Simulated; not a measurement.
# Band gap of MoS2 (layers cut from the bulk crystal) from density functionals to GW

Which level of theory is worth its cost for the gap of MoS2 (layers cut from the bulk crystal)?

Program: an electronic-structure code. Level of theory: density functionals, hybrids and G0W0, plane waves, PAW. Results are calculated unless marked as measured.

### 1. Set-up

The cell holds 6 atoms: 4 S and 2 Mo. Its edges and angles: a = 3.116 Å, b = 3.116 Å, c = 41.100 Å, α = 90.0°, β = 90.0°, γ = 120.0°. It derives from MoS2. Regions: layer 1, 3 atoms (2 S and 1 Mo); layer 2, 3 atoms (2 S and 1 Mo). Vacuum lies along c.

The structure was relaxed with PBEsol-D3(BJ). At the settings of the band run the largest force is still 0.10 eV/Å. The runs that relaxed it are not among those shown. The default PAW set here is soft_2. Its files were made with PBE. The Coulomb interaction is cut off across the vacuum.

### 2. PBEsol on the 9×9×1 mesh

The cheap functional maps the bands first; the places of the edges decide which points the dearer methods must see.

This step: DFT, PBEsol, plane waves, PAW.

The input, input.yaml:

```yaml
crystal:
  lattice:
    - [3.1159354134, 0.0, 0.0]
    - [-1.5579677067, 2.6984792245, 0.0]
    - [0.0, 0.0, 41.1]
  atoms:
    - { symbol: S, position: [0.75, 0.25, 0.3913035807] }
    - { symbol: Mo, position: [0.0833333333, 0.9166666667, 0.4293211698] }
    - { symbol: S, position: [0.75, 0.25, 0.4673199411] }
    - { symbol: S, position: [0.0833333333, 0.9166666667, 0.5326951637] }
    - { symbol: Mo, position: [0.4166666667, 0.5833333333, 0.5706364349] }
    - { symbol: S, position: [0.0833333333, 0.9166666667, 0.6086964193] }
  periodic: [true, true, false]
kpoints:
  mp_grid: { grid: [9, 9, 1] }
  band_path:
    path:
      - [0, 0, 0]
      - [0.5, 0, 0]
      - [0.3333333333333, 0.3333333333333, 0]
      - [0, 0, 0]
    npoints: 10
hamiltonian:
  xc: pbesol
scf:
  occupations: { method: fermi_dirac, width: 0.02 }
  n_extra_bands: 6
output:
  eigenvalues: true
  forces: true
  stress: true
  write_density: true
  write_potential: true
  elf: true
  volumetric_format: npy
```

Launch:

```bash
> dft run input.yaml --threads 3 --pin off --max-ram 92160MiB --backend cuda --events-out ev --progress --plain --runs-dir out --devices 1 --max-vram 13GiB
```

Numbers of over 12 decimals in the logs are rounded to 6 here.

Output:

```text
scf.n_extra_bands = 6 over 26 filled bands (N_el = 52.0): the run solves 32 bands
GPUs: using 1 of 1 available (devices: 1).
Engine: dft, x86_64-unknown-linux-gnu
Pseudopotentials: kind: paw
Pseudopotential: S, paw, valence charge 6, recommended cutoff 420 eV (normal), S.paw
Pseudopotential: Mo, paw, valence charge 14, recommended cutoff 420 eV (normal), Mo.paw
Functional definition: PBEsol
  exchange = pbesol_x
  correlation = pbesol_c
device memory: the entry about to start is reckoned to put 3.0 GiB on a device that reports 42.8 GiB free (of which the cap on the GPU budget leaves the run 13.0 GiB)
GPU FFT provider: cuFFT
GPU libraries: cuBLAS 13.8.2, cuFFT 12.4.0, cuSOLVER 12.3.4
Crystal: 6 atoms, lattice volume = 345.581 Å³
Basis set: ecut = 420 eV, 6701 PW (Γ), exchange–correlation on 48×48×576 points (8 copies of the dense FFT grid, shifted against one another)
Bands: 32, of which v1, the nominal top of the filled ones, is band 26 counted from 1 (25 counted from 0)
Symmetry: 6 space group operations
Space group: P3m1 (ITA 156), of the structure as read, at distance tolerance 7.0e-5 Å
k-points: 12 of 81 (time reversal used)
Non-local potential: S, projectors of the file, l = 0: 2, l = 1: 2, l = 2: 2
Non-local potential: Mo, projectors of the file, l = 0: 3, l = 1: 2, l = 2: 2, l = 3: 1
PAW form: soft (Blöchl's): semilocal exchange-correlation on the pseudo side does not see the compensation charge
PAW frozen core: S, regenerated for the run's functional, and the local potential with it (the file was generated under x = pbe(κ = 0.804, μ = 0.219515), c = pbe(β = 0.066725))
PAW frozen core: Mo, regenerated for the run's functional, and the local potential with it (the file was generated under x = pbe(κ = 0.804, μ = 0.219515), c = pbe(β = 0.066725))
PAW one-centre angular grid: S, 110 points (default); XC on 64 Gauss nodes
PAW one-centre angular grid: Mo, 590 points (default); XC on 64 Gauss nodes
Initial density: superposition of atomic densities (neutral atoms: chi_scale 0, normalization atom), corrected by the library's trained network
Initial wavefunctions: pseudopotential atomic-orbital guess
GPU buffer pool allocated for 165888 grid points (all kernels)
GPU transforms: local potential and band sums: pruned to the plane-wave sphere, on 24×24×288
Functional: x = pbesol(κ = 0.804, μ = 0.123457), c = pbesol(β = 0.046)
SCF iter   1: F=—  HF=-13340.256345 eV  |F-HF|=—  |Δ(HF+E_count)|=         —  Δρ=4.00e-3  dr2=1.22e-1  ethr=1.77e-3  ⟨swp⟩=15.8  Hψ=3171  notcnv=0
preconditioner: auto → Resta (q_TF=auto, 1.990 Å⁻¹)  ε∞=3.3  [insulator: Δε(μ)=1.033 eV  Ē_g=7.937 eV  σ=0.020 eV  W_gap=1.00  n_scr=26 (ndim 8)  ℏωp=12.0 eV  f_vac=0.694  D(μ)=0.00/eV (n_scr^D=0)  ε∞_Penn≈3.3  vacuum switching on, ρ_ref=4.6e-3 e/Å³]
SCF iter   2: F=—  HF=-13340.263680 eV  |F-HF|=—  |Δ(HF+E_count)|=   7.34e-3  Δρ=2.77e-3  dr2=1.08e-1  ethr=2.35e-4  ⟨swp⟩=4.7  Hψ=987  notcnv=0  defer=12
SCF iter   3: F=—  HF=-13340.254042 eV  |F-HF|=—  |Δ(HF+E_count)|=   9.64e-3  Δρ=1.58e-3  dr2=3.73e-3  ethr=2.08e-4  ⟨swp⟩=3.2  Hψ=701  notcnv=0  defer=12
SCF iter   4: F=—  HF=-13340.257800 eV  |F-HF|=—  |Δ(HF+E_count)|=   3.76e-3  Δρ=7.58e-4  dr2=4.65e-3  ethr=7.16e-6  ⟨swp⟩=3.6  Hψ=996  notcnv=0  defer=12
SCF iter   5: F=—  HF=-13340.257255 eV  |F-HF|=—  |Δ(HF+E_count)|=   5.45e-4  Δρ=2.43e-4  dr2=7.44e-4  ethr=7.16e-6  ⟨swp⟩=2.5  Hψ=576  notcnv=0  defer=12
SCF iter   6: F=—  HF=-13340.257257 eV  |F-HF|=—  |Δ(HF+E_count)|=   1.85e-6  Δρ=1.09e-4  dr2=1.39e-4  ethr=1.43e-6  ⟨swp⟩=3.0  Hψ=785  notcnv=0  defer=12
SCF iter   7: F=—  HF=-13340.257238 eV  |F-HF|=—  |Δ(HF+E_count)|=   1.85e-5  Δρ=6.02e-5  dr2=7.14e-5  ethr=2.66e-7  ⟨swp⟩=2.8  Hψ=663  notcnv=0  defer=12
SCF iter   8: F=—  HF=-13340.257385 eV  |F-HF|=—  |Δ(HF+E_count)|=   1.47e-4  Δρ=3.10e-5  dr2=1.01e-5  ethr=1.37e-7  ⟨swp⟩=2.4  Hψ=522  notcnv=0  defer=12
SCF iter   9: F=—  HF=-13340.257386 eV  |F-HF|=—  |Δ(HF+E_count)|=   8.03e-7  Δρ=1.83e-5  dr2=3.83e-6  ethr=1.93e-8  ⟨swp⟩=2.9  Hψ=850  notcnv=0  defer=12
SCF iter  10: F=—  HF=-13340.257385 eV  |F-HF|=—  |Δ(HF+E_count)|=   4.44e-7  Δρ=7.97e-6  dr2=8.19e-7  ethr=7.36e-9  ⟨swp⟩=2.9  Hψ=635  notcnv=0  defer=12
SCF iter  11: F=-13340.257385 eV  HF=-13340.257385 eV  |F-HF|=3.11e-8  |Δ(HF+E_count)|=   3.69e-8  Δρ=2.00e-6  dr2=4.40e-8  ethr=1.92e-10  ⟨swp⟩=24.8  Hψ=6011  notcnv=0
SCF 1 converged in 11 iterations: F = -13340.257385 eV  dr2 = 4.40e-8
[...]
device memory: the entry about to start is reckoned to put 3.9 GiB on a device that reports 37.9 GiB free (of which the cap on the GPU budget leaves the run 13.0 GiB)
NSCF: frozen V_eff on 31 k-points
WARN: The output density's exchange-correlation potential varies sharply where the density is thin. Do not read a vacuum level from v_tot or v_xc, or from such a field of the output density. On a cell that repeats whose density bears no net charge and no dipole along the vacuum's axis use v_es (v_loc + v_h of the components); under efield.dipole_correction with no amplitude use v_es + v_field, which holds any externa [...]
SCF converged after 11 iterations
Free energy (F): -13340.257385 eV
Harris-Foulkes:  -13340.257385 eV  (|F-HF|=3.11e-8)
Internal energy: -13340.257385 eV  (E = F + TS)
E sigma→0 (E₀):  -13340.257385 eV
Fermi energy:    -4.713171 eV
--- Per-component energies (eV) ---
  E_band       = -1154.594038
  E_kinetic    = 1316.571232
  E_local      = -197259.678376  (includes V_loc(G=0)·N_el)
  E_nonlocal   = 403.140245
  E_hartree    = 97753.157570
  E_xc         = -752.920583
  E_vxc        = -811.201632  (∫ρ·V_xc dr)
  E_paw        = -8624.024515  (= ΣΔE_a)
  E_vpaw       = -309.717646  (= ΣTr[D̂ρ^β])
  E_aug_tail   = 0.000065  (compensation charges beyond the density's cutoff)
  E_ewald      = 93822.830583
  E_core_change = 0.666396  (= ΣΔE_core)
  E_smearing   = -0.000000  (= −TS)
  E_closure    = -0.000000  (closes the sum)
  Σ components = -13340.257385   (vs F -13340.257385, Δ=0.00e0)
--- Forces (eV/Å), atoms counted from 1 ---
  atom   1  S     -0.00000000     0.00000000    -0.07991019
  atom   2  Mo     0.00000000     0.00000000    -0.09775701
  atom   3  S      0.00000000     0.00000000    -0.03317265
  atom   4  S      0.00000000     0.00000000     0.03182020
  atom   5  Mo     0.00000000     0.00000000     0.10147568
  atom   6  S      0.00000000     0.00000000     0.07758822
  max |Σ_I F_I| component: 4.43e-5 eV/Å
--- 2D stress c σ (N/m, compression-positive) ---
        3.817437       0.000000       0.000000
        0.000000       3.817437       0.000000
        0.000000       0.000000       0.000000
  P = ½ c Tr σ = 3.8174 N/m
--- Band table (eV; the first three rows and the last of 12) ---
  k-point 0: bands = [... 22 lower, -7.3261, -7.1943, -6.3164, -5.2196, -3.1086, -3.1086, -2.9711, -2.9711, ... 2 higher]
  k-point 1: bands = [... 22 lower, -7.2451, -6.7746, -6.3386, -5.5760, -3.2867, -3.2615, -3.1609, -3.1114, ... 2 higher]
  k-point 2: bands = [... 22 lower, -7.4619, -6.9578, -6.6868, -6.4547, -3.9056, -3.5050, -3.4573, -3.2546, ... 2 higher]
  k-point 11: bands = [... 22 lower, -8.2942, -8.0269, -6.0089, -5.8768, -4.1069, -4.0043, -3.0633, -3.0045, ... 2 higher]
```

Elapsed: 12 s, on 1 × NVIDIA H100 80GB HBM3 (shared by 6 runs) with 3 threads of AMD EPYC 7R13 (Zen 3), shared host; peak memory 1 GiB; 11 s of CPU time.

This step gave:

```yaml
filled_bands: 26
gap: 0.9922 eV
valence_top_at: Γ
conduction_bottom_at: k = (0.167, 0.167, 0.000)
least_direct_gap: 1.770 eV
cell_height: 41.10 Å
thickness_between_outer_atoms: 8.935 Å
ionisation_potential_top_face: 5.278 eV
electron_affinity_top_face: 4.286 eV
```

The gap is indirect, with the least direct gap 0.78 eV higher.

### 3. PBEsol+SOC on the 9×9×1 mesh

The many-body steps leave out spin-orbit coupling, so its effect is taken from a two-component run, with twice the bands.

This step: DFT, PBEsol with spin-orbit coupling, plane waves, PAW.

input.yaml, the sections that differ from step 2:

```yaml
kpoints:
  mp_grid: { grid: [9, 9, 1] }
  band_path:
    path:
      - [0.0, 0.0, 0.0]
      - [0.5, 0.0, 0.0]
      - [0.3333333333, 0.3333333333, 0.0]
      - [0.1666666667, 0.1666666667, 0.0]
    npoints: 1
scf:
  occupations: { method: fermi_dirac, width: 0.02 }
  n_extra_bands: 12
magnetization:
  noncollinear: true
  spin_orbit: true
output:
  eigenvalues: true
  forces: true
  stress: true
# crystal, hamiltonian: as in step 2
```

Output:

```text
[...]
GPUs: using 1 of 1 available (devices: 1).
[...]
non-collinear run that drives no moment, with spin-orbit: no starting moment large enough to seed its density (crystal.atoms[].spin), no starting occupations that ask for one, no magnetisation constraint and no magnetic field, so the semilocal B_xc is pinned to zero
[...]
GPU FFT provider: cuFFT
GPU libraries: cuBLAS 13.8.2, cuFFT 12.4.0, cuSOLVER 12.3.4
Crystal: 6 atoms, lattice volume = 345.581 Å³
Basis set: ecut = 420 eV, 6701 PW (Γ), exchange–correlation on 48×48×576 points (8 copies of the dense FFT grid, shifted against one another)
Bands: 64, of which v1, the nominal top of the filled ones, is band 52 counted from 1 (51 counted from 0)
Symmetry: 6 space group operations + 6 with time reversal
[...]
k-points: 12 of 81 (time reversal used)
[...]
atom   2  Mo    -0.00000000     0.00000000    -0.09779187
  atom   3  S      0.00000000     0.00000000    -0.03218911
  atom   4  S      0.00000000     0.00000000     0.03092293
  atom   5  Mo     0.00000000     0.00000000     0.10140225
  atom   6  S      0.00000000     0.00000000     0.07846536
  max |Σ_I F_I| component: 7.92e-6 eV/Å
--- 2D stress c σ (N/m, compression-positive) ---
        3.819653       0.000000       0.000000
        0.000000       3.819653       0.000000
        0.000000       0.000000       0.000000
  P = ½ c Tr σ = 3.8197 N/m
--- Band table (eV; the first three rows and the last of 12) ---
  k-point 0: bands = [... 48 lower, -6.3101, -6.3101, -5.2163, -5.2163, -3.1476, -3.1476, -3.0735, -3.0735, ... 8 higher]
  k-point 1: bands = [... 48 lower, -6.3363, -6.3306, -5.5749, -5.5720, -3.3072, -3.2978, -3.2489, -3.2474, ... 8 higher]
  k-point 2: bands = [... 48 lower, -6.6864, -6.6803, -6.4573, -6.4465, -3.9099, -3.9028, -3.5135, -3.5127, ... 8 higher]
  k-point 11: bands = [... 48 lower, -6.0790, -5.9467, -5.9361, -5.8035, -4.1101, -4.1083, -4.0069, -4.0051, ... 8 higher]
[key lines of the parts left out:]
SCF converged after 13 iterations
Magnetization: |M| = 0.0000 μB,  M = (+0.0000, +0.0000, +0.0000) μB
Free energy (F): -13342.567600 eV
Fermi energy:    -4.716138 eV
```

The job ended after 11 s (1 × NVIDIA H100 80GB HBM3 (shared by 6 runs) with 3 threads; peak memory 1.1 GiB).

Numbers from this step:

* gap: 0.9674 eV
* valence top at: Γ
* conduction bottom at: k = (0.167, 0.167, 0.000)
* least direct gap: 1.693 eV
* cell height: 41.10 Å
* thickness between outer atoms: 8.935 Å
* ionisation potential (top face): 5.275 eV
* electron affinity (top face): 4.307 eV

The gap stands −0.02 eV against PBEsol.

### 4. HSE06 on the 9×9×1 mesh

HSE06 mixes in a quarter of exact exchange at short range. Exchange couples all pairs of k points, which makes a full band path dear, so levels are read on the mesh and at chosen points.

This step: DFT, HSE06, plane waves, PAW.

Changes to input.yaml since step 3:

```diff
@@ -23,12 +23,7 @@
 hamiltonian:
-  xc: pbesol
+  xc: hse06
 scf:
-  occupations: { method: fermi_dirac, width: 0.02 }
-  n_extra_bands: 12
-magnetization:
-  noncollinear: true
-  spin_orbit: true
+  occupations: { method: fixed }
+  n_extra_bands: 6
 output:
   eigenvalues: true
-  forces: true
-  stress: true
```

Output:

```text
[...]
GPUs: using 1 of 1 available (devices: 1).
[...]
davidson cushion auto → on  (no smearing: the cushion is to keep the highest requested band from converging to the state above it; pin scf.eigensolver.cushion to override)
[...]
GPU FFT provider: cuFFT
GPU libraries: cuBLAS 13.8.2, cuFFT 12.4.0, cuSOLVER 12.3.4
Crystal: 6 atoms, lattice volume = 345.581 Å³
Basis set: ecut = 420 eV, 6701 PW (Γ)
[...]
k-point 0: bands = [... 22 lower, -7.9105, -7.8559, -6.7817, -5.6201, -2.7737, -2.7737, -2.6256, -2.6256, ... 2 higher]
  k-point 1: bands = [... 22 lower, -7.8608, -7.3892, -6.8224, -6.0092, -2.9889, -2.9194, -2.8213, -2.8170, ... 2 higher]
  k-point 2: bands = [... 22 lower, -8.1411, -7.6070, -7.2136, -6.9638, -3.6589, -3.2545, -3.1781, -2.9869, ... 2 higher]
  k-point 11: bands = [... 22 lower, -9.1113, -8.8289, -6.3900, -6.2573, -3.9932, -3.8935, -2.6390, -2.5919, ... 2 higher]
  the weakly bound empty levels are not read free of the cell's end (exact_exchange)
[key lines of the parts left out:]
Free energy (F): -13531.509727 eV
Fermi energy:    -5.620100 eV
```

Wall time 61 s (1 × NVIDIA H100 80GB HBM3 (shared by 6 runs) with 3 threads); peak memory 2.3 GiB; 69 s of CPU time.

This step gave:

| Item | Value |
| --- | --- |
| gap | 1.607 eV |
| valence top at | Γ |
| conduction bottom at | k = (0.167, 0.167, 0.000) |
| least direct gap | 2.264 eV |
| ionisation potential (top face) | 5.678 eV |
| electron affinity (top face) | 4.071 eV |

The gap stands +0.61 eV against PBEsol.

### 5. G0W0@PBEsol, 9×9×1 mesh, 459 empty bands, screening to 70 eV

Now the one-shot GW correction: screening in the RPA, then the self-energy of the levels asked for.

This step: G0W0 on PBEsol, plane waves, PAW.

Changes to input.yaml since step 4:

```diff
@@ -15,15 +15,12 @@
   mp_grid: { grid: [9, 9, 1] }
-  band_path:
-    path:
-      - [0.0, 0.0, 0.0]
-      - [0.5, 0.0, 0.0]
-      - [0.3333333333, 0.3333333333, 0.0]
-      - [0.1666666667, 0.1666666667, 0.0]
-    npoints: 1
 hamiltonian:
-  xc: hse06
+  xc: pbesol
 scf:
   occupations: { method: fixed }
-  n_extra_bands: 6
-output:
-  eigenvalues: true
+  convergence: { dr2_threshold: 1.0e-10 }
+gw:
+  n_empty_bands: 459
+  ecut_chi: 70.0
+  qp_bands: [v2, c2]
+  qp_kpoints: band_edges
+  screening: { model: contour_deformation }
```

Output:

```text
GPUs: using 1 of 1 available (devices: 1).
[...]
GPU FFT provider: cuFFT
GPU libraries: cuBLAS 13.8.2, cuFFT 12.4.0, cuSOLVER 12.3.4
Crystal: 6 atoms, lattice volume = 345.581 Å³
Basis set: ecut = 420 eV, 6701 PW (Γ)
Bands: 32, of which v1, the nominal top of the filled ones, is band 26 counted from 1 (25 counted from 0)
[... 1 set-up line as in the run before ...]
[...]
k-points: 12 of 81 (time reversal used)
[...]
1    28     -3.2612   -13.7870    -3.9962   -18.5268  0.7376    -2.5035    -2.5175  root
[...]
11    25     -6.0086   -19.2230     0.5669   -18.8672  0.7363    -5.7982    -5.7975  root
    11    26     -5.8765   -19.2866     0.5544   -18.9491  0.7363    -5.6602    -5.6596  root
    11    27     -4.1065   -16.1633    -3.6850   -20.6754  0.7335    -3.2645    -3.2796  root
    11    28     -4.0040   -16.1754    -3.6706   -20.6739  0.7335    -3.1610    -3.1761  root
[key lines of the parts left out:]
SCF converged after 15 iterations
Free energy (F): -13340.257615 eV
Fermi energy:    -5.219270 eV
```

It took 2.3 min on 1 × NVIDIA H100 80GB HBM3 (shared by 6 runs) with 3 threads; peak memory 2.3 GiB; 3.6 min of CPU time.

Numbers from this step:

```yaml
bands_summed: 485
plane_waves_in_the_screening_matrix: 453
g0w0_gap_on_the_mesh: 1.634 eV
k_of_the_valence_top: 0, 0, 0
k_of_the_conduction_bottom: 0.1111, 0.2222, 0
starting_gap_on_the_mesh: 1.063 eV
least_direct_g0w0_gap_on_the_computed_points: 2.380 eV
```

The gap on the mesh goes from 1.06 eV to 1.63 eV, a correction of +0.57 eV. Between the two edge states, bare exchange in place of the xc potential would open the gap by 5.00 eV, and correlation takes back 4.43 eV. The start differs from the 0.99 eV found before because this mesh misses an edge.

### 6. Gap and cost by level

Times are wall times on 1 × NVIDIA H100 80GB HBM3 (shared by 6 runs) with 3 threads of AMD EPYC 7R13 (Zen 3), shared host, good to a factor of about two. G0W0 rows are gaps on the mesh, lowered by the amount that the mesh misses the start's edges, a rough step that assumes the same correction there, and left as they are where G0W0 moved an edge. Each GW time includes its own self-consistent start, and the row with a band path holds that path's cost.

```tsv
level	mesh	empty bands, cutoff	gap (eV)	least direct gap (eV)	time
PBEsol	9×9×1	-	0.99	1.77	12 s
PBEsol+SOC	9×9×1	-	0.97	1.69	11 s
HSE06	9×9×1	-	1.61	2.26	61 s
G0W0@PBEsol	9×9×1	459, 70 eV	1.56	-	2.3 min
```

### 7. Results

```yaml
pbesol: 0.99 eV
pbesol_soc: 0.97 eV
hse06: 1.61 eV
g0w0_pbesol: 1.56 eV (485 bands)
how_g0w0_is_read: gap on the mesh, lowered by the amount that the mesh misses the start's edges, a rough step that assumes the same correction there
known_limits: not at the basis limit; coarse mesh for a sheet; no spin-orbit coupling
```

In words: The lowest rung within 0.25 eV of G0W0@PBEsol is HSE06 (1.61 eV). Of the functionals, HSE06 lies nearest G0W0@PBEsol (+0.04 eV), at 0.45 times its time. Spin-orbit coupling changes the PBEsol gap by −0.02 eV; only rows marked SOC hold it. Bands and cutoff are finite, so the gap is not at the basis limit. The miss can reach some tenths of an eV and take either sign; the mesh is an error of its own. The mesh in the plane is coarse for a sheet; gap and any exciton binding can still move on denser ones.

[Paths, hosts, dates, memory and timing lines, banners, echoed tables and standing remarks are left out of the program output.]

[Logs are printed without paths, hosts, clocks, repeated set-up lines and the standing remarks that a program may print on its own settings, such as how far it seeks lower states.]

[Runs of the session that timed out or met a known fault of the program may be left out.]

[Cells called generated may have been cut or substituted from an entry of the Crystallography Open Database or the Materials Project.]

[Hosts, paths, dates, database ids (printed as entryN), source tags and the programs' standing remarks are cut or masked in the printed files.]
